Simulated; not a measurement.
# The substitutional impurity Na_Al in AlN (P6_3mc) at charge 0, part 2 of 2

Aim: the structure, spin and electronic states of Na_Al in AlN (P6_3mc) with charge 0. The model is a cell of 72 host atoms with 1 Al taken out and 1 Na put in.

Plane-wave PAW DFT, r2SCAN; relaxation and single points of a defect supercell.

So far: The starting structure; Relaxation, r2SCAN.

## (2) Relaxation, r2SCAN (continued)

Level of this step: plane-wave PAW DFT, r2SCAN; relaxation of all atoms of a defect supercell; PAW set soft_1.

Step by step:

```
step  energy less that of the first step (eV)  largest force component (eV/Å)
   1                                   0.0000                          5.4623
   2                                  -2.9555                          2.9886
   3                                  -4.4521                          0.4853
   4                                  -4.4935                          0.1386
   5                                  -4.4941                          0.1267
   6                                  -4.4976                          0.0070
   7                                  -4.4976                          0.0069
```

The atoms that moved most (Å, from the sites as typed, ahead of the random displacement, the mean shift of all atoms taken out):

```
atom      dx      dy      dz  length
 N35   0.240  -0.139  -0.097   0.294
 N43   0.002   0.274  -0.087   0.288
 N11  -0.235  -0.138  -0.088   0.287
 N40  -0.003   0.003   0.267   0.267
Al33   0.028  -0.016  -0.041   0.052
Na34   0.005  -0.003  -0.045   0.045
 N47  -0.003   0.023   0.036   0.042
 N15  -0.021  -0.009   0.035   0.042
```

The largest force component ends at 0.0069 eV/Å, within the tolerance of 0.02 eV/Å. The energy fell by 4.50 eV, counted from the randomly displaced start.

Neighbours of Na34 at the end:

```
atom  distance (Å)
 N35         2.163
 N11         2.164
 N43         2.165
 N40         2.212
 N36         3.011
Al41         3.074
 Al9         3.075
Al33         3.080
Al58         3.126
Al26         3.127
Al42         3.129
Al10         3.130
 Al2         3.132
Al66         3.132
Al37         3.135
```

## (3) Single point

Defect states can disperse in a cell of this size, so the energy is taken again at a 2×2×2 shifted mesh, on the relaxed structure. This run also reports how far each state near the gap is spread.

The sampling is now a 2×2×2 shifted mesh.

Input file q0.point/input.yaml:

```yaml
crystal:
  checkpoint: "../q0.relax_smeared.run"
  host: checkpoint
basis:
  ecutwfc: 500
  xc_grid: 2
hamiltonian:
  xc: r2scan
  pseudopotentials: { kind: paw, paw: { folder: soft_1 } }
kpoints:
  mp_grid: { grid: [2, 2, 2], shift: [0.5, 0.5, 0.5] }
scf:
  occupations: { method: fermi_dirac, width: 0.01 }
  max_iter: 60
output:
  forces: true
  eigenvalues: true
  charged_corrections:
    epsilon: [4.49, 4.49, 4.72]
    static_epsilon: [8.15, 8.15, 9.65]
    defect_position: [0.444444, 0.555556, 0.499602]
  eigenstates: { localisation: true }
  populations: true
  band_densities: [{ bands: [v1, v1] }, { bands: [c1, c1] }]
  write_density: true
  write_potential: true
  volumetric_format: npy
checkpoint:
  read: "../q0.relax_smeared.run"
  write: "../q0.point.run"
  compress: false
  write_wavefunctions: false
  write_every: 100000
```

The run is started by

```sh
$ dft run input.yaml --threads 4 --pin off --max-ram 15073MiB --backend cpu --events-out ev --progress --plain --runs-dir out
```

Numbers of over 12 decimals in the logs are rounded to 6 here.

The log of the run:

```text
[...]
crystal.checkpoint: the structure is that of <dir>, a `relax` run, at its step 7: its result, under r2scan at a charge of 0 e; 72 atoms read, 0 with a starting moment; crystal.structure_sha256 for this input is
[...]
Crystal: 72 atoms, lattice volume = 748.907 Å³
Basis set: ecut = 500 eV, 18913 PW (Γ), exchange–correlation on 144×144×150 points (8 copies of the dense FFT grid, shifted against one another)
Bands: 219, of which v1, the nominal top of the filled ones, is band 147 counted from 1 (146 counted from 0)
Symmetry: 1 space group operations
[...]
k-points: 4 of 8 (time reversal used)
[...]
SCF iter  17: F=-34365.726601 eV  HF=-34365.726601 eV  |F-HF|=9.05e-9  |Δ(HF+E_count)|=   1.72e-9  Δρ=9.06e-7  dr2=1.10e-8  dr2_τ=3.58e-10  ethr=3.40e-11  ⟨swp⟩=14.8  Hψ=5790  notcnv=0
SCF 1 converged in 17 iterations: F = -34365.726601 eV  dr2 = 1.10e-8
[...]
SCF converged after 17 iterations
Free energy (F): -34365.726601 eV
[...]
Internal energy: -34365.705835 eV  (E = F + TS)
E sigma→0 (E₀):  -34365.716218 eV
Entropy (-TS):   -0.020765 eV (-0.288 meV/atom)
Fermi energy:    7.169014 eV
[...]
--- Forces (eV/Å), atoms counted from 1 ---
  atom   1  Al     0.07396009    -0.02936360    -0.02640458
  atom   2  Al     0.16389507    -0.03511251     0.10888098
  [... 6 atoms left out ...]
  atom   9  Al    -0.02775388     0.06046248    -0.07606423
  [... 1 atom left out ...]
  atom  11  N     -0.04647004     0.07670715    -0.06071335
  [... 1 atom left out ...]
  atom  13  Al     0.07308635     0.01138408     0.00692827
  [... 20 atoms left out ...]
  atom  34  Na    -0.00049220     0.00114197     0.01281174
  atom  35  N      0.07732783    -0.05245503     0.08179065
  atom  36  N     -0.02661327     0.01871461     0.04284518
  [... 3 atoms left out ...]
  atom  40  N      0.07753419    -0.05386370     0.05307913
  atom  41  Al    -0.05695245    -0.00129542    -0.06314390
  [... 1 atom left out ...]
  atom  43  N     -0.08339589    -0.00625018    -0.07814018
  [... 1 atom left out ...]
  atom  45  Al     0.02031136    -0.06366484     0.00571515
  [... 27 atoms left out ...]
  max |Σ_I F_I| component: 2.50e-2 eV/Å
--- Band table (eV) ---
[...]
[... further k-points left out ...]
--- Löwdin populations: 72 sites ---
  site symbol       q [e]
     0     Al      1.8611
     1     Al      1.8774
  [... 6 atoms left out ...]
     8     Al      1.8775
  [... 1 atom left out ...]
    10      N      5.9978
  [... 1 atom left out ...]
    12     Al      1.8766
  [... 20 atoms left out ...]
    33     Na      8.1988
    34      N      5.9886
    35      N      6.0490
  [... 3 atoms left out ...]
    39      N      6.0224
    40     Al      1.8776
  [... 1 atom left out ...]
    42      N      5.9962
  [... 1 atom left out ...]
    44     Al      1.8765
  [... 27 atoms left out ...]
  spilling = 0.008195 (of n_electrons = 294.000000)
--- Band densities, each state counted as filled ---
  window                                       electrons  max residual (eV)  cut levels
  bands: [v1, v1]                               2.000000             1.4e-9           0
  bands: [c1, c1]                               2.000000             1.2e-8           0
```

The job ended after 1.7 min (4 threads of Arm Neoverse V1, shared host; peak memory 4 GiB).

Under r2SCAN at a 2×2×2 shifted mesh the largest force component on this structure is 0.16 eV/Å, so it isn't at rest in these settings.

States next to the filling edge at the first k-point, on the run's own zero (eigenstates.tsv). The participation number counts the atoms that a state is spread over, of 72; bands count from 0.

```
spin  band  energy (eV)  occupation  participation  largest share on  share
both   142        6.449        2.00           39.4               N35   0.05
both   143        6.490        2.00           37.3               N11   0.06
both   144        6.571        2.00           31.9               N43   0.09
both   145        6.752        2.00           11.2               N11   0.22
both   146        7.148        1.78            9.9               N40   0.18
both   147        7.183        0.41            7.7               N35   0.29
both   148       12.838        0.00           67.3              Al18   0.03
both   149       12.891        0.00           64.0              Al29   0.03
both   150       13.002        0.00           66.3               N72   0.03
both   151       13.079        0.00           61.3              Al18   0.03
both   152       13.190        0.00           62.2              Al61   0.03
```

Valence electrons by atom (Löwdin), nearest atoms first, with the excess over far atoms of the same element, which can also hold differences between inequivalent host sites (the log counts sites from 0):

```
atom  distance from the centre (Å)  electrons  excess
Na34                          0.04      8.199       -
 N40                          2.17      6.022  -0.041
 N11                          2.17      5.998  -0.065
 N43                          2.17      5.996  -0.067
 N35                          2.19      5.989  -0.075
 N36                          3.05      6.049  -0.014
Al13                          3.10      1.877   0.017
Al41                          3.10      1.878   0.018
```

Valence density in the ac plane at fractional y = 0.556, through the centre, with atoms of Al and N and Na within 0.45 Å of it. It is the smooth field of the valence electrons, not physical close to the nuclei.

Ten steps, logarithmic in the rise over the least value, from '0' (0 e/Å³) to '9' (17 e/Å³), each cell a mean:
```
21001222220001222210001222
21001222211001222211001222
10000111110000111110001121
00000001101111011000000011
11111100112332100011111000
23443210134554210123432101
24665311135665311245654211
25665310134554211246664211
23554210012332100134543100
12332100001110000012321000
11111000003652000011111000
10000110027996101110001111
21001121116985111210001222
21001221102441012211001222
10000111000000011110001121
00000000000000000000000011
11111100011111100011111000
23443210123443210123432101
24665311135664211245654211
25665311135665211246664211
23554210124553200134553100
12332100012332100012332000
11111100011111100011111000
10000111110000111110001111
```
Columns run along a (9.3 Å), rows up along c (10.0 Å). Atoms in or near the plane, at fractional coordinates: Al at (0.11, 0.50), N at (0.11, 0.19), Al at (0.11, 0.00), N at (0.11, 0.69), Na at (0.45, 0.50), N at (0.45, 0.19), Al at (0.44, 0.00), N at (0.44, 0.72), Al at (0.78, 0.50), N at (0.78, 0.19), Al at (0.78, 0.00), N at (0.78, 0.69).

Electrostatic potential energy in the ac plane at fractional y = 0.556, through the centre, with atoms of Al and N and Na within 0.45 Å of it. With pseudopotentials it is smooth inside the atoms' cores, unlike the true potential.

Ten even steps from '_' (-40 eV) to '@' (11 eV), each cell a mean:
```
%%**%%@@####@@@@@@####@@%%**%%@@@@%%**%%@@%%**%%@@@@
@@##****##%%@@@@@@%%******##@@@@@@@@%%******%%@@@@@@
@@@@%%%%@@@@@@@@@@@@@@%%%%@@@@@@@@@@@@%%%%%%@@@@@@@@
@@@@@@@@@@@@@@@@@@@@@@@@@@@@@@@@@@@@@@@@@@@@@@@@@@@@
@@@@@@@@@@@@%%%%%%@@@@%%@@@@@@%%%%%%@@@@@@@@@@%%%%%%
%%%%####%%@@####%%%%**::--##%%####%%@@%%**%%@@%%####
%%**..__==%%%%##%%%%--____++%%%%##%%##--__::##%%##%%
@@++____--%%@@@@@@@@++::--##@@@@@@@@##..__..##@@@@@@
@@%%++==##@@@@@@@@@@@@%%%%@@@@@@@@@@@@**==**@@@@@@@@
@@%%####%%@@@@@@@@@@@@@@@@@@@@@@@@@@@@######%%@@@@@@
%%**####**##@@@@@@@@##--==##@@@@@@@@##**######%%@@@@
####@@@@%%##@@@@@@%%::____==@@@@@@%%**%%@@@@**%%@@@@
%%**%%@@####@@@@@@%%--____==@@@@@@%%####@@%%**%%@@@@
@@##****##%%@@@@@@@@%%++**%%@@@@@@@@%%******%%@@@@@@
@@@@%%%%@@@@@@@@@@@@@@@@@@@@@@@@@@@@@@@@%%@@@@@@@@@@
@@@@@@@@@@@@@@@@@@@@@@@@@@@@@@@@@@@@@@@@@@@@@@@@@@@@
@@@@@@@@@@@@%%%%%%@@@@@@@@@@@@%%%%@@@@@@@@@@@@%%%%%%
%%@@####%%@@####%%@@%%**##%%%%####%%@@%%##%%@@%%####
%%**....==%%%%##%%%%==__..**%%%%##%%%%--__::##%%####
@@++____--%%@@@@@@%%--____++@@@@%%@@##::__..##@@@@@@
@@%%====##@@@@@@@@@@##==++%%@@@@@@@@@@**--++@@@@@@@@
@@%%####%%@@@@@@@@@@%%####%%@@@@@@@@@@%%####@@@@@@@@
%%**####**%%@@@@@@##**####**%%@@@@@@##**##**##%%@@@@
####@@@@%%##@@@@@@####@@@@####@@@@%%**%%@@@@**%%@@@@
```
Columns run along a (9.3 Å; values clipped at the 3rd and 97th percentile), rows up along c (10.0 Å). Atoms in or near the plane, at fractional coordinates: Al at (0.11, 0.50), N at (0.11, 0.19), Al at (0.11, 0.00), N at (0.11, 0.69), Na at (0.45, 0.50), N at (0.45, 0.19), Al at (0.44, 0.00), N at (0.44, 0.72), Al at (0.78, 0.50), N at (0.78, 0.19), Al at (0.78, 0.00), N at (0.78, 0.69).

From the caveats of place-levels on the r2SCAN run of this state at a 2×2×2 shifted mesh, each cut to its opening words:

- charge 0: its alignment with the host at atomic sites is doubtful: the mean over the far sites moves by -0.0551 eV from their farther parts to their nearer, more than [...]
- charge 0: its displacements don't fall off away from the defect: farther atoms stand 0.012 Å off the host's places

## (4) Outcome

| Property | Result |
| --- | --- |
| charge | 0 |
| total moment | none, the run has no spin polarisation |
| energy over the lowest state of this charge, uncorrected | 0.51 eV |
| energy gained in the first finished relaxation of this state as set up | 4.50 eV, from the randomly displaced start |
| largest displacement from the ideal sites | 0.29 Å |
| neighbours of Na34 | N 2.16, N 2.16, N 2.16, N 2.21, N 3.01, Al 3.07, Al 3.07, Al 3.08, Al 3.13, Al 3.13, Al 3.13, Al 3.13, Al 3.13, Al 3.13 Å |
| move of Na34 off its site | 0.05 Å |
| states at the filling edge | filled in part |

**Reading.** At charge 0 the cell relaxes by 4.50 eV from its start (a figure that depends in part on that start) in its first finished relaxation; after the last one (r2SCAN) atoms stand up to 0.29 Å from the ideal sites. place-levels (r2SCAN) holds charge 0 at 2 μB (lowest) and 0 μB (0.51 eV over the lowest), and puts (+1/0) at 0.30 eV and (0/−1) at 1.07 eV above the valence top, with a gap of 4.88 eV. Another run of this charge, with another spin or start, lies 0.51 eV lower under r2SCAN at a 2×2×2 shifted mesh, so this is not the ground state. The energy fell by 4.498 eV from the randomly displaced start; against the sites as typed, N35 ends farthest off, by 0.29 Å, once the mean shift is taken out. Under r2SCAN at a 2×2×2 shifted mesh, some levels at the filling edge are filled in part, under a smearing of 0.01 eV. Fixed occupations did not converge here, and a width of 0.01 eV did. Limits: r2SCAN makes the gap too small and tends to spread out bound carriers; force components of up to 0.16 eV/Å remain in a run at the final settings.

[Logs are printed without paths, hosts, clocks, repeated set-up lines and the standing remarks that a program may print on its own settings, such as how far it seeks lower states.]

[Hosts, paths, dates, database ids (printed as entryN), source tags and the programs' standing remarks are cut or masked in the printed files.]

[A defect's name tells the site on which it was built; relaxed atoms can leave that site.]

[For some hosts the program warned that the k-mesh of the response run may be too coarse for force constants and the static dielectric constant; such warnings are not shown here.]
